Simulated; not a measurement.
# Calculated records

```xyz
4
Lattice="3.158 0.000 0.000 -1.579 2.735 0.000 0.000 0.000 5.241" Properties=species:S:1:pos:R:3 pbc="T T T" subject="BP (P6_3mc): the cell at rest" method="DFT LDA, scalar-relativistic, plane waves, PAW; PAW set soft_1" program="unnamed code" settings_of_one_run="cutoff 420 eV, 12×12×8 k-mesh, fixed occupations, PAW set soft 1" cost="4 runs, 10 s in all on 4 threads of Intel Xeon Platinum 8488C (Sapphire Rapids), shared host (the runs of this entry)" notes="The PAW files were made for PBE and serve the other functionals too." space_group_after_relaxation_within_0p01_a="P6_3mc" lattice_constant_a="3.158 Å" lattice_constant_b="3.158 Å" lattice_constant_c="5.241 Å" volume_per_atom="11.3 Å³" gap_on_the_k_mesh="0.785 eV"
B     1.579    0.912    2.623
B     0.000    1.823    0.002
P     1.579    0.912    4.584
P     0.000    1.823    1.963
```

[Logs are printed without paths, hosts, clocks, repeated set-up lines and the standing remarks that a program may print on its own settings, such as how far it seeks lower states.]

[Hosts, paths, dates, database ids (printed as entryN), source tags and the programs' standing remarks are cut or masked in the printed files.]
